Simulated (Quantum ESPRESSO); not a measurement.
# Bands by layer and vacuum level of monolayer H-MoSe2, strain -4 %, part 2 of 4

How far below the vacuum do the levels of monolayer H-MoSe2, strain -4 % lie, and where along the normal do they sit?

Quantum ESPRESSO 7.5; DFT, PBEsol, plane waves, ultrasoft GBRV pseudopotentials, scalar-relativistic.

So far, gap on the k-mesh (eV): step 2 (relaxation) 1.45.

### 3. Self-consistent run

The self-consistent run comes first.

scf.in reads:

```
&control
  calculation = 'scf'
  prefix = 'pes'
  outdir = './tmp'
  pseudo_dir = './pp'
  tprnfor = .true.
/
&system
  ibrav = 0
  nat = 3
  ntyp = 2
  ecutwfc = 40.0
  ecutrho = 200.0
  occupations = 'smearing'
  nbnd = 21
  smearing = 'fd'
  degauss = 0.00147
/
&electrons
  conv_thr = 1.8e-08
  mixing_beta = 0.3
  electron_maxstep = 120
  mixing_mode = 'local-TF'
/
ATOMIC_SPECIES
Se 78.9710 se_pbesol_v1.uspp.F.UPF
Mo 95.9500 mo_pbesol_v1.uspp.F.UPF
CELL_PARAMETERS angstrom
 3.160321960 0.000000000 0.000000000
 -1.580160980 2.736917830 0.000000000
 0.000000000 0.000000000 18.225535660
ATOMIC_POSITIONS crystal
Se 0.000000000 0.000000000 0.593158730
Mo 0.333333330 0.666666670 0.499940990
Se 0.000000000 0.000000000 0.406722940
K_POINTS automatic
12 12 1 0 0 0
```

On the command line:

```sh
> OMP_NUM_THREADS=1 mpirun -n 4 pw.x -nk 4 -in scf.in > scf.out
```

Log:

```text
[banner, memory and clock lines left out]
Program PWSCF v.7.5 starts

          URL

     Message from routine setup:
     using ibrav=0 with symmetry is DISCOURAGED, use correct ibrav instead

     G-vector sticks info

     bravais-lattice index     =            0
     lattice parameter (alat)  =       5.9721  a.u.
     unit-cell volume          =    1063.8245 (a.u.)^3
     number of atoms/cell      =            3
     number of atomic types    =            2
     number of electrons       =        26.00
     number of Kohn-Sham states=           21
     kinetic-energy cutoff     =      40.0000  Ry
     charge density cutoff     =     200.0000  Ry
     scf convergence threshold =      1.8E-08
     mixing beta               =       0.3000
     number of iterations used =            8  local-TF  mixing
     Exchange-correlation= SLA  PW   PSX  PSC
                           (   1   4  10   8   0   0   0)

     celldm(1)=   5.972143  celldm(2)=   0.000000  celldm(3)=   0.000000
     celldm(4)=   0.000000  celldm(5)=   0.000000  celldm(6)=   0.000000

     crystal axes: (cart. coord. in units of alat)
               a(1) = (   1.000000   0.000000   0.000000 )
               a(2) = (  -0.500000   0.866025   0.000000 )
               a(3) = (   0.000000   0.000000   5.766987 )

     reciprocal axes: (cart. coord. in units 2 pi/alat)
               b(1) = (  1.000000  0.577351 -0.000000 )
               b(2) = (  0.000000  1.154701  0.000000 )
               b(3) = (  0.000000 -0.000000  0.173401 )

     PseudoPot. # 1 for Se read from file:
     ./pp/se_pbesol_v1.uspp.F.UPF
     Pseudo is Ultrasoft + core correction, Zval =  6.0
     Generated by new atomic code, or converted to UPF format
     Using radial grid of  877 points,  6 beta functions with:
                l(1) =   0
                l(2) =   0
                l(3) =   1
                l(4) =   1
                l(5) =   2
                l(6) =   2
     Q(r) pseudized with  8 coefficients,  rinner =    1.300   1.300   1.300
                                                       1.300   1.300

     PseudoPot. # 2 for Mo read from file:
     ./pp/mo_pbesol_v1.uspp.F.UPF
     Pseudo is Ultrasoft + core correction, Zval = 14.0
     Generated by new atomic code, or converted to UPF format
     Using radial grid of  889 points,  6 beta functions with:
                l(1) =   0
                l(2) =   0
                l(3) =   1
                l(4) =   1
                l(5) =   2
                l(6) =   2
     Q(r) pseudized with  6 coefficients,  rinner =    1.000   1.000   1.000
                                                       1.000   1.000

     atomic species   valence    mass     pseudopotential
     Se                6.00    78.97100     Se( 1.00)
     Mo               14.00    95.95000     Mo( 1.00)

      6 Sym. Ops. (no inversion) found

   Cartesian axes

     site n.     atom                  positions (alat units)
         1        Se     tau(   1) = (   0.0000000   0.0000000   3.4207387  )
         2        Mo     tau(   2) = (  -0.0000000   0.5773500   2.8831532  )
         3        Se     tau(   3) = (   0.0000000   0.0000000   2.3455659  )

     number of k points=    19  Fermi-Dirac smearing, width (Ry)=  0.0015
                       cart. coord. in units 2pi/alat
        k(    1) = (   0.0000000   0.0000000   0.0000000), wk =   0.0138889
        k(    2) = (   0.0000000   0.0962251   0.0000000), wk =   0.0833333
        k(    3) = (   0.0000000   0.1924502   0.0000000), wk =   0.0833333
        k(    4) = (   0.0000000   0.2886753   0.0000000), wk =   0.0833333
        k(    5) = (   0.0000000   0.3849004   0.0000000), wk =   0.0833333
        k(    6) = (   0.0000000   0.4811254   0.0000000), wk =   0.0833333
        k(    7) = (   0.0000000  -0.5773505   0.0000000), wk =   0.0416667
        k(    8) = (   0.0833333   0.1443376   0.0000000), wk =   0.0833333
        k(    9) = (   0.0833333   0.2405627   0.0000000), wk =   0.1666667
        k(   10) = (   0.0833333   0.3367878   0.0000000), wk =   0.1666667
        k(   11) = (   0.0833333   0.4330129   0.0000000), wk =   0.1666667
        k(   12) = (   0.0833333   0.5292380   0.0000000), wk =   0.1666667
        k(   13) = (   0.1666667   0.2886753   0.0000000), wk =   0.0833333
        k(   14) = (   0.1666667   0.3849004   0.0000000), wk =   0.1666667
        k(   15) = (   0.1666667   0.4811254   0.0000000), wk =   0.1666667
        k(   16) = (   0.1666667   0.5773505   0.0000000), wk =   0.0833333
        k(   17) = (   0.2500000   0.4330129   0.0000000), wk =   0.0833333
        k(   18) = (   0.2500000   0.5292380   0.0000000), wk =   0.1666667
        k(   19) = (   0.3333333   0.5773505   0.0000000), wk =   0.0277778

     Dense  grid:    50993 G-vectors     FFT dimensions: (  27,  27, 160)

     Smooth grid:    36175 G-vectors     FFT dimensions: (  25,  25, 144)

     Initial potential from superposition of free atoms

     starting charge      25.9989, renormalised to      26.0000

     negative rho (up, down):  2.257E-03 0.000E+00
     Starting wfcs are   21 randomized atomic wfcs

     per-process dynamical memory:    45.1 Mb

     Self-consistent Calculation

     iteration #  1     ecut=    40.00 Ry     beta= 0.30
     Davidson diagonalization with overlap
     ethr =  1.00E-02,  avg # of iterations =  6.6

     negative rho (up, down):  1.117E-03 0.000E+00

     total energy              =    -226.12383128 Ry
     estimated scf accuracy    <       0.34850585 Ry

     iteration #  2     ecut=    40.00 Ry     beta= 0.30
     Davidson diagonalization with overlap
     ethr =  1.34E-03,  avg # of iterations =  1.1

     negative rho (up, down):  2.277E-04 0.000E+00

     total energy              =    -226.09292835 Ry
     estimated scf accuracy    <       0.18160495 Ry

     iteration #  3     ecut=    40.00 Ry     beta= 0.30
     Davidson diagonalization with overlap
     ethr =  6.98E-04,  avg # of iterations =  1.8

     negative rho (up, down):  7.264E-05 0.000E+00

     total energy              =    -226.09667533 Ry
     estimated scf accuracy    <       0.02842059 Ry

     iteration #  4     ecut=    40.00 Ry     beta= 0.30
     Davidson diagonalization with overlap
     ethr =  1.09E-04,  avg # of iterations =  4.7

     negative rho (up, down):  1.352E-04 0.000E+00

     total energy              =    -226.09587568 Ry
     estimated scf accuracy    <       0.00815667 Ry

     iteration #  5     ecut=    40.00 Ry     beta= 0.30
     Davidson diagonalization with overlap
     ethr =  3.14E-05,  avg # of iterations =  5.2

     negative rho (up, down):  9.474E-05 0.000E+00

     total energy              =    -226.09593854 Ry
     estimated scf accuracy    <       0.00431113 Ry

     iteration #  6     ecut=    40.00 Ry     beta= 0.30
     Davidson diagonalization with overlap
     ethr =  1.66E-05,  avg # of iterations =  5.9

     negative rho (up, down):  7.315E-05 0.000E+00

     total energy              =    -226.09571639 Ry
     estimated scf accuracy    <       0.00211209 Ry

     iteration #  7     ecut=    40.00 Ry     beta= 0.30
     Davidson diagonalization with overlap
     ethr =  8.12E-06,  avg # of iterations =  3.7

     negative rho (up, down):  2.842E-03 0.000E+00

     total energy              =    -226.09553362 Ry
     estimated scf accuracy    <       0.00160403 Ry

     iteration #  8     ecut=    40.00 Ry     beta= 0.30
     Davidson diagonalization with overlap
     ethr =  6.17E-06,  avg # of iterations =  5.2

     negative rho (up, down):  2.700E-03 0.000E+00

     total energy              =    -226.09580087 Ry
     estimated scf accuracy    <       0.00031096 Ry

     iteration #  9     ecut=    40.00 Ry     beta= 0.30
     Davidson diagonalization with overlap
     ethr =  1.20E-06,  avg # of iterations =  4.8

     negative rho (up, down):  3.373E-03 0.000E+00

     total energy              =    -226.09589865 Ry
     estimated scf accuracy    <       0.00017133 Ry

     iteration # 10     ecut=    40.00 Ry     beta= 0.30
     Davidson diagonalization with overlap
     ethr =  6.59E-07,  avg # of iterations =  4.3

     negative rho (up, down):  2.778E-03 0.000E+00

     total energy              =    -226.09593095 Ry
     estimated scf accuracy    <       0.00003513 Ry

     iteration # 11     ecut=    40.00 Ry     beta= 0.30
     Davidson diagonalization with overlap
     ethr =  1.35E-07,  avg # of iterations =  4.2

     negative rho (up, down):  2.383E-03 0.000E+00

     total energy              =    -226.09593905 Ry
     estimated scf accuracy    <       0.00000931 Ry

     iteration # 12     ecut=    40.00 Ry     beta= 0.30
     Davidson diagonalization with overlap
     ethr =  3.58E-08,  avg # of iterations =  3.4

     negative rho (up, down):  2.381E-03 0.000E+00

     total energy              =    -226.09594255 Ry
     estimated scf accuracy    <       0.00000006 Ry

     iteration # 13     ecut=    40.00 Ry     beta= 0.30
     Davidson diagonalization with overlap
     ethr =  2.36E-10,  avg # of iterations =  4.9

     negative rho (up, down):  2.380E-03 0.000E+00

     total energy              =    -226.09594277 Ry
     estimated scf accuracy    <       0.00000003 Ry

     iteration # 14     ecut=    40.00 Ry     beta= 0.30
     Davidson diagonalization with overlap
     ethr =  1.26E-10,  avg # of iterations =  2.0

     negative rho (up, down):  2.373E-03 0.000E+00

     End of self-consistent calculation

          k = 0.0000 0.0000 0.0000 (  4485 PWs)   bands (ev):

   -59.9594 -34.2400 -33.8900 -33.8900 -14.0694 -13.0571  -5.1913  -1.6940
    -1.2898  -1.2898  -0.1905  -0.1905  -0.0992   3.9827   3.9828   4.1910
     4.1910   4.9447   5.3773   5.9955   7.4265

          k = 0.0000 0.0962 0.0000 (  4483 PWs)   bands (ev):

   -59.9566 -34.2342 -33.9176 -33.8963 -13.9551 -12.9904  -5.0525  -1.8927
    -1.5701  -1.1734  -0.3732  -0.1765  -0.0883   3.6240   3.6370   4.0141
     4.1315   5.1160   5.5267   6.2035   7.7144

          k = 0.0000 0.1925 0.0000 (  4517 PWs)   bands (ev):

   -59.9490 -34.2183 -33.9924 -33.9133 -13.6258 -12.7981  -4.6832  -2.3697
    -2.2618  -0.8492  -0.8034  -0.3930  -0.1414   2.7580   3.2704   3.6101
     4.4482   5.5311   5.9541   6.6208   8.1117

          k = 0.0000 0.2887 0.0000 (  4538 PWs)   bands (ev):

   -59.9386 -34.1965 -34.0932 -33.9364 -13.1246 -12.5074  -4.3054  -3.0421
    -3.0336  -1.2864  -0.8987  -0.3992  -0.3991   2.3778   3.2128   3.4325
     4.7330   6.1845   6.6223   7.1906   8.6336

          k = 0.0000 0.3849 0.0000 (  4516 PWs)   bands (ev):

   -59.9281 -34.1924 -34.1747 -33.9594 -12.5362 -12.1734  -4.5805  -3.8046
    -3.3378  -1.6936  -1.3219  -0.5683   0.0305   2.5679   3.0021   3.8679
     4.9036   7.0316   7.4130   7.8687   8.2342

          k = 0.0000 0.4811 0.0000 (  4538 PWs)   bands (ev):

   -59.9204 -34.2641 -34.1586 -33.9762 -12.0163 -11.8907  -5.2482  -4.4416
    -3.3693  -1.9585  -1.5398  -0.3557   0.2935   2.9973   3.0136   4.2264
     4.9777   6.9874   7.8658   7.8917   8.7890

          k = 0.0000-0.5774 0.0000 (  4536 PWs)   bands (ev):

   -59.9176 -34.2901 -34.1527 -33.9823 -11.7967 -11.7764  -5.5472  -4.6891
    -3.4058  -2.0499  -1.6028  -0.1752   0.3701   3.0663   3.2616   4.3457
     4.9964   6.3883   8.0453   8.3115   8.8588

          k = 0.0833 0.1443 0.0000 (  4528 PWs)   bands (ev):

   -59.9514 -34.2233 -33.9674 -33.9093 -13.7332 -12.8607  -4.7957  -2.1977
    -2.0434  -0.9675  -0.8447  -0.1287  -0.1051   2.9843   3.2663   3.6725
     4.3731   5.3996   5.8179   6.5039   7.9856

          k = 0.0833 0.2406 0.0000 (  4530 PWs)   bands (ev):

[...]
4.6585   5.9364   6.3742   7.0077   8.4838

          k = 0.0833 0.3368 0.0000 (  4531 PWs)   bands (ev):

[...]
4.8276   6.7074   7.1335   7.6759   8.8676

          k = 0.0833 0.4330 0.0000 (  4544 PWs)   bands (ev):

[...]
4.8296   7.5254   7.8087   7.9237   8.4887

          k = 0.0833 0.5292 0.0000 (  4559 PWs)   bands (ev):

[...]
4.6589   6.6251   8.5238   8.5380   9.1725

          k = 0.1667 0.2887 0.0000 (  4534 PWs)   bands (ev):

[...]
4.8218   6.5984   7.0366   7.6241   9.0354

          k = 0.1667 0.3849 0.0000 (  4541 PWs)   bands (ev):

[...]
4.9115   7.4698   7.8564   8.3646   8.5007

          k = 0.1667 0.4811 0.0000 (  4566 PWs)   bands (ev):

[...]
4.9839   7.2301   8.5923   8.6474   9.3411

          k = 0.1667 0.5774 0.0000 (  4576 PWs)   bands (ev):

   -59.9152 -34.2573 -34.1477 -34.0454 -11.6683 -11.6458  -5.1419  -4.7077
    -3.2529  -2.5258  -1.6905  -1.5506   0.4564   2.8928   3.6777   3.6862
     5.0162   6.6731   9.0867   9.3491   9.7446

          k = 0.2500 0.4330 0.0000 (  4566 PWs)   bands (ev):

   -59.9176 -34.2162 -34.1528 -34.0591 -11.8529 -11.7728  -4.6542  -4.3491
    -2.9300  -2.8317  -2.3598  -1.2001   0.2690   2.5920   3.2804   3.6171
     5.1663   7.7535   8.4530   8.6623   9.0615

          k = 0.2500 0.5292 0.0000 (  4585 PWs)   bands (ev):

   -59.9138 -34.2209 -34.1448 -34.0993 -11.6028 -11.5584  -4.7352  -4.6899
    -3.2189  -2.7012  -2.5911  -1.5888   0.5180   2.7340   3.1776   3.8751
     5.4274   7.1510   8.4424   9.2986   9.8877

          k = 0.3333 0.5774 0.0000 (  4590 PWs)   bands (ev):

   -59.9124 -34.1894 -34.1475 -34.1419 -11.5359 -11.4523  -4.8519  -4.3028
    -3.6954  -2.7737  -2.6604  -1.7531   0.6675   2.6263   3.0034   4.0664
     5.6479   7.4726   7.6149   9.6573  10.8156

     the Fermi energy is     1.5626 ev

!    total energy              =    -226.09594278 Ry
     estimated scf accuracy    <          9.3E-09 Ry
     smearing contrib. (-TS)   =      -0.00000000 Ry
     internal energy E=F+TS    =    -226.09594278 Ry

     The total energy is F=E-TS. E is the sum of the following terms:
     one-electron contribution =    -943.17958751 Ry
     hartree contribution      =     473.76673933 Ry
     xc contribution           =     -78.25740632 Ry
     ewald contribution        =     321.57431172 Ry

     convergence has been achieved in  14 iterations

     negative rho (up, down):  2.373E-03 0.000E+00

     Forces acting on atoms (cartesian axes, Ry/au):

     atom    1 type  1   force =    -0.00000000   -0.00000000    0.00298582
     atom    2 type  2   force =     0.00000000    0.00000000    0.00000057
     atom    3 type  1   force =     0.00000000    0.00000000   -0.00298639

     Total force =     0.004223     Total SCF correction =     0.000181

     XML data file, charge density, pseudopotentials, collected wavefunctions

                                        0.00s GPU  (     371 calls)
```

It took 16 s on 4 MPI ranks of Intel Xeon Platinum 8375C at 2.90GHz (Ice Lake), shared host; 62 s of CPU time.

Numbers from this step:

| Item | Value |
| --- | --- |
| free energy | -3076.1920 eV |
| Fermi energy | 1.563 eV |

### 4. Planar potential and vacuum level

pp.x writes the bare plus Hartree potential and average.x takes its planar mean, whose flat part in the vacuum is the vacuum level.

pp.in reads:

```
&inputpp
  prefix = 'pes'
  outdir = './tmp'
  filplot = 'v.dat'
  plot_num = 11
/
```

average.in reads:

```
1
v.dat
1.0
400
3
3.779
```

On the command line:

```sh
> OMP_NUM_THREADS=1 pp.x -in pp.in > pp.out
> OMP_NUM_THREADS=1 average.x < average.in > average.out
```

Log:

```text
[banner, memory and clock lines left out]
Program POST-PROC v.7.5 starts

          URL

     ./tmp/pes.save/

     IMPORTANT: XC functional enforced from input :
     Exchange-correlation= PBESOL
                           (   1   4  10   8   0   0   0)
     Any further DFT definition will be discarded
     Please, verify this is what you really want

     G-vector sticks info

     negative rho (up, down):  2.373E-03 0.000E+00

     Calling punch_plot, plot_num =  11
     Writing data to file  v.dat
     Message from routine chdens:
     namelist plot not found or invalid, exiting
```

Wall time 2.8 s (1 MPI rank).

This step gave:

```yaml
ionisation_potential_upper_face: 5.232 eV
upper_vacuum_level_less_the_lowest_empty_level_kohn_sham_affinity: 3.780 eV
ionisation_potential_lower_face: 5.232 eV
```

From the valence-band maximum. The planar mean, electrostatic potential by z:

z (Å), planar mean, electrostatic potential (eV) and a bar from the least value:
```
      0.0        5.2 ##############################
      0.5        5.2 ##############################
      1.0        5.2 ##############################
      1.5        5.2 ##############################
      2.0        5.2 ##############################
      2.5        5.2 ##############################
      3.0        5.2 ##############################
      3.5        5.2 ##############################
      4.0        5.2 ##############################
      4.5        5.2 ##############################
      5.0        5.2 ##############################
      5.5        5.0 ##############################
      6.0        4.4 #############################
      6.5        1.4 ##########################
      7.0      -10.2 ###############
      7.5      -17.7 ########
      8.0       -7.3 ##################
      8.5       -9.6 ################
      9.0      -26.2 
      9.5      -17.7 ########
     10.0       -5.1 ####################
     10.5      -14.0 ############
     11.0      -16.0 ##########
     11.5       -2.2 #######################
     12.0        3.6 ############################
     12.5        4.9 ##############################
     13.0        5.1 ##############################
     13.5        5.2 ##############################
     14.0        5.2 ##############################
     14.5        5.2 ##############################
     15.0        5.2 ##############################
     15.5        5.2 ##############################
     16.0        5.2 ##############################
     16.5        5.2 ##############################
     17.0        5.2 ##############################
     17.5        5.2 ##############################
     18.0        5.2 ##############################
```

(Continued in part 3 of 4.)

[Logs are printed without paths, hosts, clocks, repeated set-up lines and the standing remarks that a program may print on its own settings, such as how far it seeks lower states.]

[Hosts, paths, dates, database ids (printed as entryN), source tags and the programs' standing remarks are cut or masked in the printed files.]

[Maps of the electrostatic potential energy from the unnamed code leave out the sawtooth potential of an applied field or a dipole correction, so their vacuum need not be flat; work functions include it.]
